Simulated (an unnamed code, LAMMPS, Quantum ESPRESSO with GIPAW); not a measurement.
# Melt-quench, DFT and GIPAW on a model phosphate glass, part 2 of 2

LAMMPS, the unnamed code and Quantum ESPRESSO with GIPAW; PBE.

So far. Step 3 (Field gradients): Valence density in the bc plane at fractional x = 0.092, with atoms of P and Li and O within 0.2 Å of it. It is the smooth field of the valence electrons, not physical close to the nuclei.

## Step 6: Sites, surroundings and shifts

To read the numbers as a spectroscopist would, each atom is sorted by its first and second neighbours.

Shifts follow from reference lines fitted to measured solids with this functional and these files. 31P: δ = (280.8 − σ) / 1.327, zero at 85 % H3PO4, fitted to 6 measured sites in AlPO4, BPO4, CaHPO4·2H2O, GaPO4, Li3PO4 and NH4H2PO4, with a scatter of 0.93 ppm (standard error over the points kept); 7Li: δ = (88.02 − σ), zero at aqueous Li+, fitted to 7 measured sites in Li2CO3, Li2O, Li2S, Li2Si2O5, Li3PO4, LiF and SrLi2SiO4, with a scatter of 0.56 ppm (standard error over the points kept); 17O: δ = (263.5 − σ) / 1.182, zero at liquid water, fitted to 7 measured sites in Al2O3, Li2SO4·H2O, MgO, Na2Si2O5 and SiO2, with a scatter of 5.0 ppm (standard error over the points kept). Those crystals were relaxed in atoms and cell by the unnamed code on the PAW set used for this model (soft_1). The σ that goes into the lines is σ_iso plus the shape term of a spherical sample, 7.1 ppm here. Of the shifts, some of 31P (fitted from -29.55 to 10.8 ppm), some of 7Li (fitted from -0.65 to 2.8 ppm) and some of 17O (fitted from -8 to 109 ppm) lie beyond the fitted range, where the error can exceed the scatter.

The shieldings hold no macroscopic shape term. Neighbours count within bond cut-offs, each next neighbour once, also across a shared edge; Qn counts bridges to any network cation, and angles are those at anions between two network cations; modifiers count anions within a fixed reach (Li 2.6, Na and Ca 3.0, Sr 3.2, Ba 3.4, K 3.45 Å to O), and bonds to H stay out of an anion's mean; (×n) marks like atoms. Qn is a tetrahedron with n bridging anions; a number in brackets is a coordination number. C_Q is for 7Li and 17O.

```csv
atom,surroundings,further,mean bond (Å),bridge angle (°),σ_iso (ppm),span (ppm),δ_iso (ppm),C_Q (MHz),η_Q
P1,Q2,next 2 P,1.555,154,316.4,253.5,-32.2,-,-
P2,Q1,next 1 P,1.561,147,280.5,139.3,-5.2,-,-
P3,Q2,next 2 P,1.556,152,312.4,234.4,-29.2,-,-
P4,Q2,next 2 P,1.556,151,315.9,226.6,-31.8,-,-
P5,Q1,next 1 P,1.558,143,291.2,191.4,-13.2,-,-
P6,Q1,next 1 P,1.562,140,279.0,144.4,-4.0,-,-
P7,Q1,next 1 P,1.559,150,286.5,166.9,-9.7,-,-
P8,Q2,next 2 P,1.554,153,320.3,266.6,-35.1,-,-
Li9,Li[3],-,1.870,-,81.38,19.4,-0.45,-0.413,0.55
Li10,Li[4],-,2.102,-,82.84,13.2,-1.91,-0.231,0.84
Li11,Li[4],-,2.001,-,81.71,10.8,-0.79,-0.157,0.61
Li12,Li[4],-,2.033,-,82.72,4.9,-1.79,0.125,0.47
Li13,Li[4],-,2.047,-,82.93,6.3,-2.01,-0.108,0.72
Li14,Li[4],-,1.954,-,81.98,6.6,-1.05,0.143,0.73
Li15,Li[3],-,1.876,-,81.34,15.8,-0.42,-0.377,0.41
Li16,Li[4],-,2.065,-,82.05,18.2,-1.12,-0.265,0.73
Li17,Li[4],-,2.089,-,82.53,7.7,-1.60,-0.215,0.98
Li18,Li[4],-,2.038,-,82.80,5.0,-1.87,-0.147,0.44
Li19,Li[4],-,1.978,-,81.99,7.6,-1.06,-0.200,0.12
Li20,Li[4],-,1.952,-,82.01,4.4,-1.08,-0.137,0.24
O21,bridging P-O-P,-,1.606,159,132.1,-,105.2,-9.96,0.12
O22,non-bridging P-O,near 3 Li,1.544,-,160.0,-,81.6,-5.55,0.30
O23,bridging P-O-P,-,1.614,147,131.3,-,105.9,-9.57,0.25
O24,bridging P-O-P,-,1.609,150,131.5,-,105.7,-9.68,0.13
O25,non-bridging P-O,near 2 Li,1.513,-,156.7,-,84.3,-5.98,0.27
O26,non-bridging P-O,near 3 Li,1.540,-,157.4,-,83.8,-5.63,0.23
O27,non-bridging P-O,near 2 Li,1.515,-,160.1,-,81.5,-5.98,0.19
O28,non-bridging P-O,near 2 Li,1.528,-,162.5,-,79.4,-5.71,0.27
O29,bridging P-O-P,-,1.627,140,123.8,-,112.2,-9.39,0.26
O30,non-bridging P-O,near 2 Li,1.516,-,149.4,-,90.5,-5.57,0.17
O31,non-bridging P-O,near 2 Li,1.500,-,155.5,-,85.4,-5.95,0.28
O32,non-bridging P-O,near 3 Li,1.555,-,158.5,-,82.9,-5.53,0.16
O33,non-bridging P-O,near 3 Li,1.553,-,167.1,-,75.6,-5.75,0.09
O34,non-bridging P-O,near 2 Li,1.498,-,159.7,-,81.8,-5.99,0.17
O35,bridging P-O-P,-,1.620,143,121.6,-,114.1,-9.27,0.26
O36,bridging P-O-P,-,1.605,161,134.1,-,103.5,-10.16,0.08
O37,non-bridging P-O,near 2 Li,1.505,-,163.1,-,79.0,-5.85,0.09
O38,non-bridging P-O,near 2 Li,1.514,-,165.0,-,77.3,-5.97,0.24
O39,non-bridging P-O,near 3 Li,1.535,-,162.0,-,79.9,-5.61,0.19
O40,non-bridging P-O,near 3 Li,1.561,-,162.9,-,79.2,-5.87,0.10
O41,non-bridging P-O,near 2 Li,1.525,-,165.6,-,76.9,-5.98,0.20
O42,non-bridging P-O,near 1 Li,1.492,-,153.8,-,86.8,-5.19,0.18
O43,non-bridging P-O,near 2 Li,1.539,-,149.0,-,90.9,-5.56,0.21
O44,non-bridging P-O,near 3 Li,1.541,-,156.2,-,84.8,-5.56,0.19
O45,non-bridging P-O,near 2 Li,1.505,-,167.7,-,75.0,-5.85,0.23
O46,non-bridging P-O,near 2 Li,1.509,-,159.7,-,81.8,-5.62,0.38
```

Gathered by surroundings (P_Q = |C_Q| (1 + η²/3)^½):

```csv
nucleus,surroundings,atoms,scale,mean (ppm),range (ppm),mean P_Q (MHz)
31P,Q1,4,δ_iso,-8.0,-13.2 to -4.0,-
31P,Q2,4,δ_iso,-32.1,-35.1 to -29.2,-
7Li,Li[3],2,δ_iso,-0.43,-0.45 to -0.42,0.410
7Li,Li[4],10,δ_iso,-1.43,-2.01 to -0.79,0.185
17O,bridging P-O-P,6,δ_iso,107.8,103.5 to 114.1,9.73
17O,non-bridging P-O,20,δ_iso,81.9,75.0 to 90.9,5.78
```

Simulated spectrum: 31P MAS at 20 kHz, 18.8 T (324.3 MHz), lines broadened by 4 ppm; rigid lattice, with dipolar and J couplings left out.

δ (ppm), intensity and a bar:
```
      149       0.00 
      137       0.00 
      126       0.00 
      115       0.01 
      103       0.00 
       92       0.03 #
       80       0.00 
       69       0.00 
       58       0.07 ##
       57       0.07 ##
       46       0.03 #
       35       0.06 ##
       30       0.28 ########
       23       0.03 #
       12       0.01 
        0       0.06 ##
       -4       1.00 ##############################
      -10       0.63 ###################
      -11       0.61 ##################
      -22       0.03 #
      -32       0.99 ##############################
      -34       0.74 ######################
      -45       0.01 
      -57       0.00 
      -66       0.09 ###
      -68       0.07 ##
      -79       0.01 
      -91       0.12 ####
      -94       0.19 ######
     -102       0.01 
     -114       0.00 
     -125       0.00 
     -136       0.01 
     -148       0.00 
     -156       0.07 ##
     -159       0.04 #
     -171       0.00 
     -182       0.00 
     -194       0.00 
     -205       0.00 
     -216       0.00 
     -228       0.00 
     -239       0.00 
     -250       0.00
```

Well-separated maxima, weaker and overlapping ones left out (ppm: height): 57: 0.07, 30: 0.28, -4: 1.00, -10: 0.63, -32: 0.99, -66: 0.09, -94: 0.19, -156: 0.07. Spinning sidebands lie 62 ppm apart.

Simulated spectrum: 7Li fast MAS, 18.8 T (311.1 MHz), central transition to second order, lines broadened by 0.4 ppm; rigid lattice, with dipolar and J couplings and satellite transitions left out.

```tsv
δ (ppm)	intensity
1.24	0.00
1.10	0.00
0.96	0.00
0.82	0.01
0.68	0.01
0.54	0.01
0.40	0.01
0.25	0.01
0.11	0.02
-0.03	0.04
-0.17	0.12
-0.31	0.31
-0.45	0.51
-0.59	0.52
-0.73	0.52
-0.87	0.69
-1.01	0.96
-1.07	1.00
-1.16	0.91
-1.30	0.53
-1.44	0.35
-1.58	0.48
-1.72	0.74
-1.86	0.91
-1.87	0.92
-2.00	0.77
-2.14	0.40
-2.28	0.15
-2.42	0.05
-2.57	0.03
-2.71	0.02
-2.85	0.01
-2.99	0.01
-3.13	0.01
-3.27	0.01
-3.41	0.00
-3.55	0.00
-3.68	0.00
```

Well-separated maxima, weaker and overlapping ones left out (ppm: height): -1.07: 1.00, -1.87: 0.92.

## Step 7: Beside measured glasses

The compositions differ from the model's, so these are comparisons of like units and no test of the model as a whole.

```csv
nucleus,unit,quantity,"model, mean",atoms,measured,in,source
31P,Q1,δ_iso,-8.0 ppm,4,-2 ppm,45Li2O-55P2O5,"“Solid State NMR: A Powerful Tool for the Characterization of Borophosphate Glasses” (2020; pmc:7024174), quoting earlier work"
31P,Q2,δ_iso,-32.1 ppm,4,-20 ppm,45Li2O-55P2O5,"“Solid State NMR: A Powerful Tool for the Characterization of Borophosphate Glasses” (2020; pmc:7024174), quoting earlier work"
```

## Step 8: Summary of results

| Quantity | Value |
| --- | --- |
| non-bridging anions per network cation | 2.50 |
| 31P in Q1 | 4 atoms, mean δ_iso -8.0 ppm |
| 31P in Q2 | 4 atoms, mean δ_iso -32.1 ppm |
| 7Li, Li with 3 neighbours | 2 atoms, mean δ_iso -0.43 ppm, mean P_Q 0.41 MHz |
| 7Li, Li with 4 neighbours | 10 atoms, mean δ_iso -1.43 ppm, mean P_Q 0.18 MHz |
| 17O, bridging P-O-P | 6 atoms, mean δ_iso 107.8 ppm, mean P_Q 9.73 MHz |
| 17O, non-bridging P-O | 20 atoms, mean δ_iso 81.9 ppm, mean P_Q 5.78 MHz |

**Reading.** The 46 atoms fall into 6 classes of surroundings; 31P covers δ_iso -35.1 to -4.0 ppm over Q1 and Q2. The mean 31P shift falls with the number of bridging anions, by 24 ppm per bridge from Q1 to Q2, the order on which Qn assignments rest. The 7Li shift falls as the mean bond lengthens (correlation -0.84 over 12 atoms). Non-bridging oxygens have smaller couplings than bridging ones (mean P_Q 5.8 against 9.7 MHz), as their bonds to the modifiers are more ionic. The cell shrank by 7.9 % in volume. Of the shifts compared, 31P in Q2 lies farthest from the measured value, by 12.1 ppm, and 31P in Q1 nearest, by 6.0 ppm. The shares of structural units belong to this one small cell, cooled at 50 K/ps, and are not those of a real glass; strain and the lack of motion tend to raise C_Q of tetrahedral and modifier sites. In tests on four oxide crystals this set-up gave field gradients 4 to 9 % above those of a second PAW code at oxygen, and 6 % below at Al in corundum. The response used a single k-point, (¼, ¼, ¼). In tests on three oxide cells of about 25 atoms that left errors of 1 to 3.5 ppm on Si and Al, under 1 ppm on B, Li and H and 5 to 12 ppm on O (r.m.s., against a shifted 2×2×2 mesh); other nuclei were not tested. Spans missed by up to 10 ppm on Si and Al and by tens of ppm on O, so none are given for anions.

Measured cost of this study's runs, whether or not they are used above (Li6P4O13, 46 atoms), on shared hosts:

| program | run | level | k-mesh | cutoff | hardware | wall time |
| --- | --- | --- | --- | --- | --- | --- |
| unnamed code | cell relaxation | PBE | 2×2×2 | 420 eV | 4 threads of Arm Neoverse V1 | 6 min |
| unnamed code | SCF and fields at the nuclei | PBE | 2×2×2 | 420 eV | 4 threads of Arm Neoverse V1 | 28 s |

Each time is that of one step. Some steps read the files of earlier runs, which need not all be listed here.

[Logs are printed without paths, hosts, clocks, repeated set-up lines and the standing remarks that a program may print on its own settings, such as how far it seeks lower states.]

[Hosts, paths, dates, database ids (printed as entryN), source tags and the programs' standing remarks are cut or masked in the printed files.]

[Where a shifted k mesh is named, it is that of the shielding runs; field gradients and relaxations by the unnamed code can have run on the unshifted mesh.]

[This study's Quantum ESPRESSO runs used a patched development version (8.0dev).]
